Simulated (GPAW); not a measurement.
**Dielectric function and optical constants of AlP**

Wanted: where AlP starts to absorb, how strongly, and its refractive index. The cell comes from an older database entry, whose edges can differ from later determinations, mostly by under a per cent.

Calculated with GPAW 26.7.0; DFT, PBE, plane-wave PAW (GPAW data sets), scalar-relativistic, RPA, optical limit.

The database entry behind the starting cell differs from later determinations by our own check (0.1 to 0.3 % short, probably kX units), so it need not match the best structure at ambient conditions.

### Step 1. The structure

It takes space group F-43m (No. 216, cubic). The conventional cell has a = 5.451 Å, b = 5.451 Å, c = 5.451 Å, α = 90.00°, β = 90.00°, γ = 90.00°. P has 4 Al at 2.36 Å nearest. Nearest to Al lie 4 P at 2.36 Å. Farther neighbours are not listed.

Structure file:

```xyz
2
Lattice="0.0000 2.7255 2.7255 2.7255 0.0000 2.7255 2.7255 2.7255 0.0000" Properties=species:S:1:pos:R:3 pbc="T T T"
P     4.0882    4.0882    4.0882
Al    0.0000    0.0000    0.0000
```

### Step 2. Dielectric function, RPA

Local fields let the induced charge screen the field inside the cell, which as a rule lowers ε, most along directions where the density is uneven.

df.py

```python
from gpaw.response.df import DielectricFunction

df = DielectricFunction('full.gpw', frequencies={'type': 'nonlinear', 'domega0': 0.03, 'omega2': 8},
                        ecut=50,
                        eta=0.15,
                        nbands=25,
                        txt='df.txt')
for direction in ['x', 'z']:
    df.get_dielectric_function(xc='RPA', direction=direction, filename=f'df_{direction}.csv')
```

Run with:

```
OMP_NUM_THREADS=1 python df.py
```

Numbers of over 12 decimals in the logs are rounded to 6 here.

Log:

```text
Using integrator: PointIntegrator
NonLinearFrequencyDescriptor(from 0.000 to 44.193 eV, 449 points)
Nonperiodic BCs:  [False False False]
Using integrator: PointIntegrator
NonLinearFrequencyDescriptor(from 0.000 to 44.193 eV, 449 points)
Nonperiodic BCs:  [False False False]

Calculating chi0 body with:
    Ground state adapter containing:
    Number of spins: 1
    Number of kpoints: 1331
    Number of irreducible kpoints: 56
    Number of completely occupied states: 4
    Number of partially occupied states: 4

    Linear response parametrization:
    q_c: [0.0, 0.0, 0.0]
    Number of frequency points: 449
    Planewave cutoff: 50.0
    Number of bands: 25
    Number of planewaves: 27
    Broadening (eta): 0.15

Integrating chi0 body.

Symmetries of q_c:
    Direct symmetries (Uq -> q): 24
    Indirect symmetries (TUq -> q): 24
In total 48 allowed symmetries.

56 groups of equivalent kpoints. 95.792637% reduction.

Integral kind: spectral function

Calculating chi0 optical extensions with:
    Ground state adapter containing:
    Number of spins: 1
    Number of kpoints: 1331
    Number of irreducible kpoints: 56
    Number of completely occupied states: 4
    Number of partially occupied states: 4

    Linear response parametrization:
    Number of frequency points: 449
    Planewave cutoff: 50.0
    Number of bands: 25
    Number of planewaves: 27
    Broadening (eta): 0.15
Integrating chi0 head and wings.

Symmetries of q_c:
    Direct symmetries (Uq -> q): 24
    Indirect symmetries (TUq -> q): 24
In total 48 allowed symmetries.

56 groups of equivalent kpoints. 95.792637% reduction.

Integral kind: spectral function wings
```

Wall time 3 s (1 thread of Arm Neoverse V2, shared host); peak memory 0.21 GiB.

Numbers from this step:

* electronic dielectric constant ε∞, mean over x, y and z (by symmetry where fewer were run): 7.623
* main peak of Im epsilon, first axis: 4.516 eV

Values under the direct gap are tails of Lorentzian lines. The Im ε, E ∥ x or z by photon energy; read off at these points:

| photon energy (eV) | Im ε, E ∥ x or z |
| --- | --- |
| 0.00 | 0 |
| 0.50 | 0.0415 |
| 1.00 | 0.0894 |
| 1.50 | 0.153 |
| 2.00 | 0.252 |
| 2.50 | 0.437 |
| 3.00 | 0.921 |
| 3.50 | 3.77 |
| 4.00 | 11.8 |
| 4.50 | 20.8 |
| 5.00 | 15.8 |
| 5.50 | 12.1 |
| 5.66 | 14.1 |
| 6.00 | 7.88 |
| 6.50 | 6.81 |
| 7.00 | 4.54 |
| 7.50 | 4.55 |
| 8.00 | 4.05 |
| 8.50 | 2.55 |
| 9.00 | 2.25 |
| 9.50 | 2.08 |
| 10.00 | 1.65 |
| 10.50 | 1.58 |
| 11.00 | 1.08 |
| 11.50 | 0.858 |
| 12.00 | 0.886 |
| 12.50 | 0.683 |
| 13.00 | 0.500 |
| 13.50 | 0.439 |

The Re ε, E ∥ x or z by photon energy:

| photon energy (eV) | Re ε, E ∥ x or z |
| --- | --- |
| 0.0 | 7.62 |
| 0.5 | 7.69 |
| 1.0 | 7.91 |
| 1.5 | 8.30 |
| 2.0 | 8.96 |
| 2.5 | 10.1 |
| 3.0 | 12.1 |
| 3.5 | 16.4 |
| 4.0 | 17.6 |
| 4.5 | 7.34 |
| 5.0 | -0.637 |
| 5.5 | -0.428 |
| 6.0 | -5.31 |
| 6.5 | -4.05 |
| 7.0 | -2.75 |
| 7.5 | -2.76 |
| 8.0 | -3.06 |
| 8.5 | -2.55 |
| 9.0 | -1.74 |
| 9.5 | -2.27 |
| 10.0 | -1.28 |
| 10.5 | -1.71 |
| 11.0 | -1.28 |
| 11.5 | -1.15 |
| 12.0 | -0.949 |
| 12.5 | -0.766 |
| 13.0 | -0.635 |
| 13.5 | -0.465 |

The refractive index n and extinction k by photon energy:

| photon energy (eV) | n | k |
| --- | --- | --- |
| 0.0 | 2.76 | 0 |
| 0.5 | 2.77 | 0.00748 |
| 1.0 | 2.81 | 0.0159 |
| 1.5 | 2.88 | 0.0266 |
| 2.0 | 2.99 | 0.0421 |
| 2.5 | 3.17 | 0.0689 |
| 3.0 | 3.48 | 0.132 |
| 3.5 | 4.08 | 0.462 |
| 4.0 | 4.40 | 1.34 |
| 4.5 | 3.83 | 2.71 |
| 5.0 | 2.76 | 2.87 |
| 5.5 | 2.42 | 2.51 |
| 6.0 | 1.45 | 2.72 |
| 6.5 | 1.39 | 2.45 |
| 7.0 | 1.13 | 2.01 |
| 7.5 | 1.13 | 2.01 |
| 8.0 | 1.00 | 2.02 |
| 8.5 | 0.727 | 1.75 |
| 9.0 | 0.743 | 1.51 |
| 9.5 | 0.635 | 1.64 |
| 10.0 | 0.634 | 1.30 |
| 10.5 | 0.555 | 1.42 |
| 11.0 | 0.444 | 1.22 |
| 11.5 | 0.377 | 1.14 |
| 12.0 | 0.418 | 1.06 |
| 12.5 | 0.361 | 0.946 |
| 13.0 | 0.294 | 0.849 |
| 13.5 | 0.295 | 0.743 |

Values under the direct gap are tails of Lorentzian lines. Loss function −Im 1/ε at q → 0, E ∥ x or z against energy loss; read off at these points:

| energy loss (eV) | loss function −Im 1/ε at q → 0, E ∥ x or z |
| --- | --- |
| 0.0 | 0 |
| 0.5 | 7.0e-4 |
| 1.0 | 0.00143 |
| 1.5 | 0.00222 |
| 2.0 | 0.00314 |
| 2.5 | 0.00431 |
| 3.0 | 0.00626 |
| 3.5 | 0.0133 |
| 4.0 | 0.0263 |
| 4.5 | 0.0428 |
| 5.0 | 0.0630 |
| 5.5 | 0.0824 |
| 6.0 | 0.0874 |
| 6.5 | 0.108 |
| 7.0 | 0.161 |
| 7.5 | 0.161 |
| 8.0 | 0.157 |
| 8.5 | 0.196 |
| 9.0 | 0.278 |
| 9.5 | 0.219 |
| 10.0 | 0.377 |
| 10.5 | 0.292 |
| 11.0 | 0.384 |
| 11.5 | 0.418 |
| 12.0 | 0.526 |
| 12.5 | 0.649 |
| 13.0 | 0.766 |
| 13.5 | 1.07 |

The reflectivity at normal incidence, E ∥ x or z has structure finer than the step of the table below, so its rows give means over 0.25 eV, whole bins alone (the curve runs from 0 to 14.0 eV). Peaks (eV: height): 5.867: 58.5, 6.656: 55.0, 8.147: 54.7, 9.617: 56.1, 10.735: 54.3, 11.479: 52.9, 12.916: 51.7.

Table of reflectivity at normal incidence, E ∥ x or z by photon energy; means over each step:

photon energy (eV), reflectivity at normal incidence, E ∥ x or z (%) and a bar from the least value:
```
     0.25       22.0 
     0.50       22.1 
     0.75       22.3 
     1.00       22.6 #
     1.25       23.0 #
     1.50       23.5 #
     1.75       24.1 ##
     2.00       24.9 ###
     2.25       25.9 ###
     2.50       27.1 ####
     2.75       28.7 ######
     3.00       30.7 ########
     3.25       33.5 ##########
     3.50       37.2 #############
     3.75       40.1 ################
     4.00       43.2 ##################
     4.25       47.0 ######################
     4.50       49.8 ########################
     4.75       49.1 ########################
     5.00       50.3 #########################
     5.25       49.2 ########################
     5.50       47.3 ######################
     5.75       55.5 #############################
     6.00       56.5 ##############################
     6.25       50.8 #########################
     6.50       52.3 ##########################
     6.75       52.4 ##########################
     7.00       47.4 ######################
     7.25       44.6 ####################
     7.50       46.7 #####################
     7.75       46.4 #####################
     8.00       50.3 #########################
     8.25       53.8 ############################
     8.50       52.1 ##########################
     8.75       50.6 #########################
     9.00       44.4 ###################
     9.25       43.6 ###################
     9.50       51.9 ##########################
     9.75       51.2 #########################
    10.00       42.1 #################
    10.25       42.0 #################
    10.50       49.9 ########################
    10.75       53.3 ###########################
    11.00       50.1 ########################
    11.25       48.6 #######################
    11.50       51.7 ##########################
    11.75       47.1 ######################
    12.00       47.0 ######################
    12.25       49.3 ########################
    12.50       47.5 ######################
    12.75       49.7 ########################
    13.00       50.5 #########################
    13.25       47.9 #######################
    13.50       46.7 #####################
    13.75       41.7 #################
```

Optical constants at common wavelengths, from n + ik = √ε:

| wavelength (nm) | n | k | R (%) | 1/α |
| --- | --- | --- | --- | --- |
| 633 | 2.98 | 0.041 | 24.8 | 1.2 µm |
| 532 | 3.10 | 0.058 | 26.3 | 732 nm |
| 450 | 3.31 | 0.093 | 28.7 | 386 nm |
| 365 | 3.92 | 0.332 | 35.5 | 87 nm |
| 308 | 4.43 | 1.406 | 43.7 | 17 nm |
| 248 | 2.76 | 2.872 | 50.7 | 6.9 nm |
| 193 | 1.47 | 2.388 | 50.2 | 6.4 nm |

Below the direct gap, k and the depth come from the tails of the Lorentzian lines, not from transitions.

Rows near the edge hang on the gap, which this functional as a rule makes too small, and phonon-assisted absorption is left out.

### Step 3. What came out

| Quantity | Value |
| --- | --- |
| electronic dielectric constant ε∞, mean over x, y and z (by symmetry where fewer were run) (RPA) | 7.62 |
| main peak of Im epsilon, first axis | 4.52 eV |

**Reading.** At this level (PBE, RPA) AlP has ε∞ = 7.62 and n = 2.79 at 1550 nm, and Im ε peaks at 4.5 eV. Local fields change the static value along x from 8.66 to 7.62 (-12 %). Distinct maxima of Im ε, read by a parabola through the highest points, lie at 4.52 eV (21) and 5.66 eV (14). Excitons and phonon-assisted transitions are missing; PBE gaps are as a rule too small, which pulls the onset down and ε∞ up. The sum runs over mesh points, so small or evenly spaced maxima can still be ripples of the mesh.

[Machine, clock and banner lines and Python warnings are left out of the logs.]

[Logs are printed without paths, hosts, clocks, repeated set-up lines and the standing remarks that a program may print on its own settings, such as how far it seeks lower states.]

[Hosts, paths, dates, database ids (printed as entryN), source tags and the programs' standing remarks are cut or masked in the printed files.]
